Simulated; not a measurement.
## V_Cd-V_Se in CdSe (P6_3mc), charge +1

Aim: the structure, spin and electronic states of V_Cd-V_Se in CdSe (P6_3mc) with charge +1. The model is a cell of 72 host atoms with 1 Cd and 1 Se taken out.

Calculated with an electronic-structure code; plane-wave PAW DFT, r2SCAN; relaxation and single points of a defect supercell at fixed charge in a uniform background.

## 1. Starting point

The cell holds 70 atoms: 35 Cd and 35 Se. Cell: a = 13.023 Å, b = 13.023 Å, c = 14.159 Å, α = 90.0°, β = 90.0°, γ = 120.0°. It derives from CdSe (space group P6_3mc). Nearest the centre at fractional (0.500, 0.667, 0.469): Cd41 at 3.34 Å, Se38 at 3.34 Å, Cd67 at 3.34 Å, Se12 at 3.34 Å, Cd43 at 3.34 Å, Se36 at 3.34 Å, Cd44 at 4.17 Å, Se35 at 4.17 Å. The cell carries charge +1.

Screening for the image-charge correction: ε∞ = (8.02, 8.02, 8.09), ε0 = (11.43, 11.43, 12.09), computed on the host (DFPT, PBEsol, on the r2SCAN cell), and a cell off the functional's own equilibrium shifts the ionic part.

The cell's shortest repeat is 13.0 Å.

The total moment is held at 1 μB.

## 2. Relaxing the atoms, r2SCAN

Each atom starts 0.05 Å or so off its site in a random direction: a symmetric start keeps its symmetry, and would miss off-centre moves and Jahn–Teller distortions. Forces are taken at one point at (¼, ¼, ¼). The cell holds 1 electron fewer than the neutral one, with a uniform background that keeps it neutral on the whole. The electron count is odd, so at least one spin is unpaired; this run locks the moment at 1 μB.

The input, qp1_M1.relax/input.yaml:

```yaml
crystal:
  lattice:
    - [13.02269516, 0.0, 0.0]
    - [-6.51134758, 11.27798483, 0.0]
    - [0.0, 0.0, 14.15932694]
  atoms:
    - { symbol: Cd, position: [0.11111111, 0.22222222, 2.861e-05] }
    - { symbol: Cd, position: [0.22222222, 0.11111111, 0.25002861] }
    - { symbol: Se, position: [0.11111111, 0.22222222, 0.18797139] }
    - { symbol: Se, position: [0.22222222, 0.11111111, 0.43797139] }
    - { symbol: Cd, position: [0.11111111, 0.22222222, 0.50002861] }
    - { symbol: Cd, position: [0.22222222, 0.11111111, 0.75002861] }
    - { symbol: Se, position: [0.11111111, 0.22222222, 0.68797139] }
    - { symbol: Se, position: [0.22222222, 0.11111111, 0.93797139] }
    - { symbol: Cd, position: [0.11111111, 0.55555556, 2.861e-05] }
    - { symbol: Cd, position: [0.22222222, 0.44444444, 0.25002861] }
    - { symbol: Se, position: [0.11111111, 0.55555556, 0.18797139] }
    - { symbol: Se, position: [0.22222222, 0.44444444, 0.43797139] }
    - { symbol: Cd, position: [0.11111111, 0.55555556, 0.50002861] }
    - { symbol: Cd, position: [0.22222222, 0.44444444, 0.75002861] }
    - { symbol: Se, position: [0.11111111, 0.55555556, 0.68797139] }
    - { symbol: Se, position: [0.22222222, 0.44444444, 0.93797139] }
    - { symbol: Cd, position: [0.11111111, 0.88888889, 2.861e-05] }
    - { symbol: Cd, position: [0.22222222, 0.77777778, 0.25002861] }
    - { symbol: Se, position: [0.11111111, 0.88888889, 0.18797139] }
    - { symbol: Se, position: [0.22222222, 0.77777778, 0.43797139] }
    - { symbol: Cd, position: [0.11111111, 0.88888889, 0.50002861] }
    - { symbol: Cd, position: [0.22222222, 0.77777778, 0.75002861] }
    - { symbol: Se, position: [0.11111111, 0.88888889, 0.68797139] }
    - { symbol: Se, position: [0.22222222, 0.77777778, 0.93797139] }
    - { symbol: Cd, position: [0.44444444, 0.22222222, 2.861e-05] }
    - { symbol: Cd, position: [0.55555556, 0.11111111, 0.25002861] }
    - { symbol: Se, position: [0.44444444, 0.22222222, 0.18797139] }
    - { symbol: Se, position: [0.55555556, 0.11111111, 0.43797139] }
    - { symbol: Cd, position: [0.44444444, 0.22222222, 0.50002861] }
    - { symbol: Cd, position: [0.55555556, 0.11111111, 0.75002861] }
    - { symbol: Se, position: [0.44444444, 0.22222222, 0.68797139] }
    - { symbol: Se, position: [0.55555556, 0.11111111, 0.93797139] }
    - { symbol: Cd, position: [0.44444444, 0.55555556, 2.861e-05] }
    - { symbol: Cd, position: [0.55555556, 0.44444444, 0.25002861] }
    - { symbol: Se, position: [0.44444444, 0.55555556, 0.18797139] }
    - { symbol: Se, position: [0.55555556, 0.44444444, 0.43797139] }
    - { symbol: Cd, position: [0.55555556, 0.44444444, 0.75002861] }
    - { symbol: Se, position: [0.44444444, 0.55555556, 0.68797139] }
    - { symbol: Se, position: [0.55555556, 0.44444444, 0.93797139] }
    - { symbol: Cd, position: [0.44444444, 0.88888889, 2.861e-05] }
    - { symbol: Cd, position: [0.55555556, 0.77777778, 0.25002861] }
    - { symbol: Se, position: [0.44444444, 0.88888889, 0.18797139] }
    - { symbol: Cd, position: [0.44444444, 0.88888889, 0.50002861] }
    - { symbol: Cd, position: [0.55555556, 0.77777778, 0.75002861] }
    - { symbol: Se, position: [0.44444444, 0.88888889, 0.68797139] }
    - { symbol: Se, position: [0.55555556, 0.77777778, 0.93797139] }
    - { symbol: Cd, position: [0.77777778, 0.22222222, 2.861e-05] }
    - { symbol: Cd, position: [0.88888889, 0.11111111, 0.25002861] }
    - { symbol: Se, position: [0.77777778, 0.22222222, 0.18797139] }
    - { symbol: Se, position: [0.88888889, 0.11111111, 0.43797139] }
    - { symbol: Cd, position: [0.77777778, 0.22222222, 0.50002861] }
    - { symbol: Cd, position: [0.88888889, 0.11111111, 0.75002861] }
    - { symbol: Se, position: [0.77777778, 0.22222222, 0.68797139] }
    - { symbol: Se, position: [0.88888889, 0.11111111, 0.93797139] }
    - { symbol: Cd, position: [0.77777778, 0.55555556, 2.861e-05] }
    - { symbol: Cd, position: [0.88888889, 0.44444444, 0.25002861] }
    - { symbol: Se, position: [0.77777778, 0.55555556, 0.18797139] }
    - { symbol: Se, position: [0.88888889, 0.44444444, 0.43797139] }
    - { symbol: Cd, position: [0.77777778, 0.55555556, 0.50002861] }
    - { symbol: Cd, position: [0.88888889, 0.44444444, 0.75002861] }
    - { symbol: Se, position: [0.77777778, 0.55555556, 0.68797139] }
    - { symbol: Se, position: [0.88888889, 0.44444444, 0.93797139] }
    - { symbol: Cd, position: [0.77777778, 0.88888889, 2.861e-05] }
    - { symbol: Cd, position: [0.88888889, 0.77777778, 0.25002861] }
    - { symbol: Se, position: [0.77777778, 0.88888889, 0.18797139] }
    - { symbol: Se, position: [0.88888889, 0.77777778, 0.43797139] }
    - { symbol: Cd, position: [0.77777778, 0.88888889, 0.50002861] }
    - { symbol: Cd, position: [0.88888889, 0.77777778, 0.75002861] }
    - { symbol: Se, position: [0.77777778, 0.88888889, 0.68797139] }
    - { symbol: Se, position: [0.88888889, 0.77777778, 0.93797139] }
  host:
    repeats: [3, 3, 2]
    atoms:
      - { symbol: Cd, position: [0.33333333, 0.66666667, 5.722e-05] }
      - { symbol: Cd, position: [0.66666667, 0.33333333, 0.50005722] }
      - { symbol: Se, position: [0.33333333, 0.66666667, 0.37594278] }
      - { symbol: Se, position: [0.66666667, 0.33333333, 0.87594278] }
total_charge: 1
basis:
  ecutwfc: 500
  xc_grid: 2
hamiltonian:
  xc: r2scan
  pseudopotentials: { kind: paw, paw: { folder: soft_1 } }
kpoints:
  mp_grid: { grid: [1, 1, 1], shift: [0.25, 0.25, 0.25] }
magnetization:
  spin_polarized: true
  initial_magnetization: 1
  spin_locking: { lock_magnetization: hard }
scf:
  occupations: { method: fixed }
  max_iter: 80
output:
  forces: true
  charged_corrections:
    epsilon: [8.02, 8.02, 8.09]
    static_epsilon: [11.43, 11.43, 12.09]
    defect_position: [0.5, 0.666667, 0.469]
relax:
  f_tol: 0.02
  max_steps: 80
  random_displacement: { amplitude: 0.05, seed: 7180 }
checkpoint:
  write: "../qp1_M1.relax.run"
  compress: false
  write_wavefunctions: true
  write_every: 100000
```

Command:

```console
> dft run input.yaml --threads 32 --pin off --max-ram 56524MiB --backend cuda --events-out ev --progress --plain --runs-dir out --max-vram 78GiB
```

The log of the run:

```text
Warning: This run holds its total moment fixed (magnetization.spin_locking.lock_magnetization: hard) and mixes its density by anderson or broyden (scf.mixing.algorithm, typed or taken by auto). Slabs  [...]
Engine: dft, aarch64-unknown-linux-gnu
[...]
Pseudopotential: Cd, paw, valence charge 20, recommended cutoff 500 eV (meta_gga), soft_1/Cd.paw
Pseudopotential: Se, paw, valence charge 16, recommended cutoff 500 eV (meta_gga), soft_1/Se.paw
Functional definition: r2SCAN
[...]
Crystal: 70 atoms, lattice volume = 2079.577 Å³
Basis set: ecut = 500 eV, 52785 PW (Γ), exchange–correlation on 192×192×216 points (8 copies of the dense FFT grid, shifted against one another)
Bands: 756, of which v1, the nominal top of the filled ones, is band 630 counted from 1 (629 counted from 0)
[...]
spin=Collinear: Resta preconditioning applied to the charge; magnetization (m = ρ↑ − ρ↓) channel mixes plain (no charge-response kernel on spin).
SCF iter   2: F=—  HF=-481184.227124 eV  |F-HF|=—  |Δ(HF+E_count)|=    1.13e1  Δρ=1.54e-2 (↑1.54e-2 ↓1.54e-2)  dr2=1.76e1  dr2_τ=1.73e-1  dr2_m=3.25e-3  M=1.000 μB ∫|m|=1.206 μB  β_m=1.20  ethr=3.10e- [...]
[...]
SCF iter  18: F=-481180.136134 eV  HF=-481180.136131 eV  |F-HF|=2.54e-6  |Δ(HF+E_count)|=   1.97e-6  Δρ=6.66e-6 (↑6.42e-6 ↓6.66e-6)  dr2=2.77e-6  dr2_τ=1.46e-8  dr2_m=2.13e-8  M=1.000 μB ∫|m|=1.190 μB [...]
SCF 1 converged in 18 iterations: F = -481180.136134 eV  dr2 = 2.77e-6
[...]
relax step   1: F+E_penalty+E_count = -481180.13613375 eV  Δ(F+E_penalty+E_count) = +0.000e0 eV  max|allowed force component| = 9.842e-1 eV/Å  Δτ_max = 0.0000 Å  (18 SCF iters, dr2 threshold 1.00e-5 e [...]
[...]
relax step   7: F+E_penalty+E_count = -481181.81287538 eV  Δ(F+E_penalty+E_count) = -1.384e-3 eV  max|allowed force component| = 8.613e-3 eV/Å  Δτ_max = 0.0125 Å  (13 SCF iters, accepted)
[...]
SCF converged after 2 iterations
[...]
```

The job ended after 36 s (1 × NVIDIA GB200 with 32 threads of Arm Neoverse V2, shared host; peak memory 6.3 GiB; 87 s of CPU time).

Relaxation path:

```csv
step,energy less that of the first step (eV),largest force component (eV/Å)
1,0.0000,0.9842
2,-1.0455,0.5495
3,-1.4081,0.3520
4,-1.6217,0.1435
5,-1.6724,0.0463
6,-1.6754,0.0351
7,-1.6767,0.0086
```

The atoms that moved most (Å, from the sites as typed, ahead of the random displacement, the mean shift of all atoms taken out):

```csv
atom,dx,dy,dz,length
Cd41,0.010,-0.088,-0.730,0.736
Cd67,0.544,0.339,0.258,0.691
Cd43,-0.556,0.313,0.254,0.687
Se38,0.033,-0.035,-0.279,0.283
Cd44,0.038,-0.225,-0.013,0.229
Se12,0.158,0.132,0.068,0.217
Se36,-0.138,0.098,0.059,0.179
Cd10,-0.074,-0.049,0.150,0.175
```

The largest force component ends at 0.0086 eV/Å, within the tolerance of 0.02 eV/Å. The energy fell by 1.68 eV, counted from the randomly displaced start.

The atoms nearest to the centre after the run:

```csv
atom,distance (Å)
Se38,3.101
Se12,3.131
Se36,3.168
Cd43,3.990
Cd67,3.997
Cd41,4.003
Cd44,4.102
Se35,4.250
```

## 3. Single point on the relaxed structure

The relaxed structure is kept and the sampling changed to a 2×2×2 shifted mesh. This run also reports how far each state near the gap is spread, and the spin density at the nuclei.

The sampling is now a 2×2×2 shifted mesh.

The input, qp1_M1.point/input.yaml:

```yaml
crystal:
  checkpoint: "../qp1_M1.relax.run"
  host: checkpoint
total_charge: 1
basis:
  ecutwfc: 500
  xc_grid: 2
hamiltonian:
  xc: r2scan
  pseudopotentials: { kind: paw, paw: { folder: soft_1 } }
kpoints:
  mp_grid: { grid: [2, 2, 2], shift: [0.5, 0.5, 0.5] }
magnetization:
  spin_polarized: true
  initial_magnetization: 1
  spin_locking: { lock_magnetization: hard }
scf:
  occupations: { method: fermi_dirac, width: 0.01 }
  max_iter: 80
output:
  forces: true
  eigenvalues: true
  charged_corrections:
    epsilon: [8.02, 8.02, 8.09]
    static_epsilon: [11.43, 11.43, 12.09]
    defect_position: [0.5, 0.666667, 0.469]
  eigenstates: { localisation: true }
  populations: true
  efg: {}
checkpoint:
  read: "../qp1_M1.relax.run"
  write: "../qp1_M1.point.run"
  compress: false
  write_wavefunctions: false
  write_every: 100000
```

The log of the run:

```text
[...]
crystal.checkpoint: the structure is that of <dir>, a `relax` run, at its step 7: its result, under r2scan at a charge of 1 e; 70 atoms read, 0 with a starting moment; crystal.structure_sha256 for thi [...]
Cd: output.efg is read without spin–orbit coupling, which moves field gradients at and beside such atoms by some per cent and up to a factor of two; PAW files take it under magnetization.noncollinear  [...]
[...]
Crystal: 70 atoms, lattice volume = 2079.577 Å³
Basis set: ecut = 500 eV, 52785 PW (Γ), exchange–correlation on 192×192×216 points (8 copies of the dense FFT grid, shifted against one another)
[...]
k-points: 4 of 8 (time reversal used)
[...]
SCF iter   1: F=—  HF=-481180.879738 eV  |F-HF|=—  |Δ(HF+E_count)|=         —  Δρ=7.80e-4 (↑3.72e-4 ↓7.80e-4)  dr2=5.19e-2  dr2_τ=1.35e-4  dr2_m=2.62e-3  M=1.000 μB ∫|m|=1.137 μB  β_m=1.20  ethr=4.22e [...]
[...]
SCF 1 converged in 15 iterations: F = -481180.905399 eV  dr2 = 1.83e-8
[...]
SCF converged after 15 iterations
[...]
--- Löwdin populations: 70 sites ---
[...]
spilling = 0.004861 (of n_electrons = 1259.000000)
[...]
```

The job ended after 27 s (1 × NVIDIA GB200 with 32 threads; peak memory 8.4 GiB; 6.6 min of CPU time).

Under r2SCAN at a 2×2×2 shifted mesh the largest force component on this structure is 0.08 eV/Å.

States next to the filling edge at the first k-point, on the run's own zero (eigenstates.tsv). The participation number counts the atoms that a state is spread over, of 70; bands count from 0.

```csv
spin,band,energy (eV),occupation,participation,largest share on,share
down,623,5.832,1.00,39.9,Se61,0.05
down,624,5.871,1.00,39.8,Se31,0.05
down,625,5.893,1.00,45.2,Se38,0.04
down,626,5.950,1.00,40.4,Se36,0.06
down,627,6.020,1.00,35.7,Se12,0.09
down,628,6.142,1.00,13.5,Se38,0.20
down,629,6.272,0.01,8.9,Se36,0.29
down,630,8.554,0.00,61.6,Cd67,0.05
down,631,9.077,0.00,45.8,Cd43,0.08
down,632,9.157,0.00,52.8,Cd67,0.06
down,633,9.308,0.00,29.1,Cd41,0.10
up,624,5.848,1.00,40.8,Se31,0.05
up,625,5.873,1.00,46.8,Se7,0.04
up,626,5.893,1.00,39.1,Se38,0.06
up,627,5.954,1.00,26.8,Se12,0.13
up,628,6.079,1.00,24.0,Se38,0.15
up,629,6.097,1.00,31.6,Se36,0.08
up,630,8.543,0.00,61.7,Cd67,0.05
up,631,9.064,0.00,46.5,Cd43,0.08
up,632,9.148,0.00,53.4,Cd67,0.06
up,633,9.302,0.00,29.0,Cd41,0.10
up,634,9.445,0.00,43.7,Cd67,0.08
```

The largest moments in the atoms' spheres: Se36 0.17, Se12 0.10, Se38 0.06, Se58 0.04, Se57 0.02, Se11 0.02 μB.

Isotropic hyperfine couplings from the contact spin densities (Fermi contact term with core polarisation, no dipolar part), the largest:

```csv
atom,isotope,distance from the centre (Å),contact spin density (e/Å³),A (MHz)
Se36,77Se,3.17,0.791,100.4
Cd59,111Cd,4.48,-0.614,86.6
Cd34,111Cd,4.47,-0.504,71.2
Se12,77Se,3.13,0.529,67.1
Cd13,111Cd,4.51,-0.474,66.9
Cd29,111Cd,5.34,-0.446,62.9
Cd10,111Cd,4.50,-0.367,51.8
Se38,77Se,3.10,0.400,50.7
Cd5,111Cd,5.31,-0.325,45.9
Cd37,111Cd,5.09,-0.240,33.8
```

From the caveats of place-levels on the r2SCAN run of this state at a 2×2×2 shifted mesh, each cut to its opening words:

- charge +1 (1 μB): it parts from the run at its places by a charge that spreads by about 2.8 Å along one vector (2 Å or more is wide), by its potential at epsilon [8.02, 8.02, [...]
- charge +1 (1 μB): a band-filling correction moves a carrier to the host's band edge, which changes its energy by -0.039 eV
- charge +1 (1 μB): its displacements don't fall off away from the defect: farther atoms stand 0.029 Å off the host's places
- charge +1 (1 μB): flagged: stability check not made

## 4. What came out

| Property | Result |
| --- | --- |
| charge | +1 |
| total moment | 1.00 μB, locked in the input |
| energy gained in the first finished relaxation of this state as set up | 1.68 eV, from the randomly displaced start |
| largest displacement from the ideal sites | 0.74 Å |
| atoms nearest to the centre | Se 3.10, Se 3.13, Se 3.17, Cd 3.99, Cd 4.00, Cd 4.00 Å |
| states at the filling edge | filled in part |
| largest moment in an atom's sphere | 0.17 μB on Se36 |

At charge +1 the cell relaxes by 1.68 eV from its start (a figure that depends in part on that start) in its first finished relaxation; after the last one (r2SCAN) atoms stand up to 0.74 Å from the ideal sites. place-levels (r2SCAN) holds charge +1 at 1 μB, and puts (+2/+1) at 0.00 eV (with band filling) (no change of the lowest state) and (+1/0) at -0.01 eV (with band filling) (no change of the lowest state) above the valence top, with a gap of 1.10 eV. The energy fell by 1.677 eV from the randomly displaced start; against the sites as typed, Cd41 ends farthest off, by 0.74 Å, once the mean shift is taken out. Against a neutral run at the same places, place-levels reads the difference in charge as wide (2.78 Å where it is widest against the cell, wide from 1.95 Å); the carrier so read can be that of either run. Under r2SCAN at a 2×2×2 shifted mesh, some levels at the filling edge are filled in part, under a smearing of 0.01 eV. Under r2SCAN at a 2×2×2 shifted mesh, the place-levels run that reads this state adds a band-filling term of -0.04 eV, which it does where it finds carriers beyond a band edge of the host. Limits: r2SCAN makes the gap too small and tends to spread out bound carriers; spin–orbit coupling, which can matter with heavy atoms, is left out.

[Logs are printed without paths, hosts, clocks, repeated set-up lines and the standing remarks that a program may print on its own settings, such as how far it seeks lower states.]

[Hosts, paths, dates, database ids (printed as entryN), source tags and the programs' standing remarks are cut or masked in the printed files.]

[A defect's name tells the site on which it was built; relaxed atoms can leave that site.]

[For some hosts the program warned that the k-mesh of the response run may be too coarse for force constants and the static dielectric constant; such warnings are not shown here.]
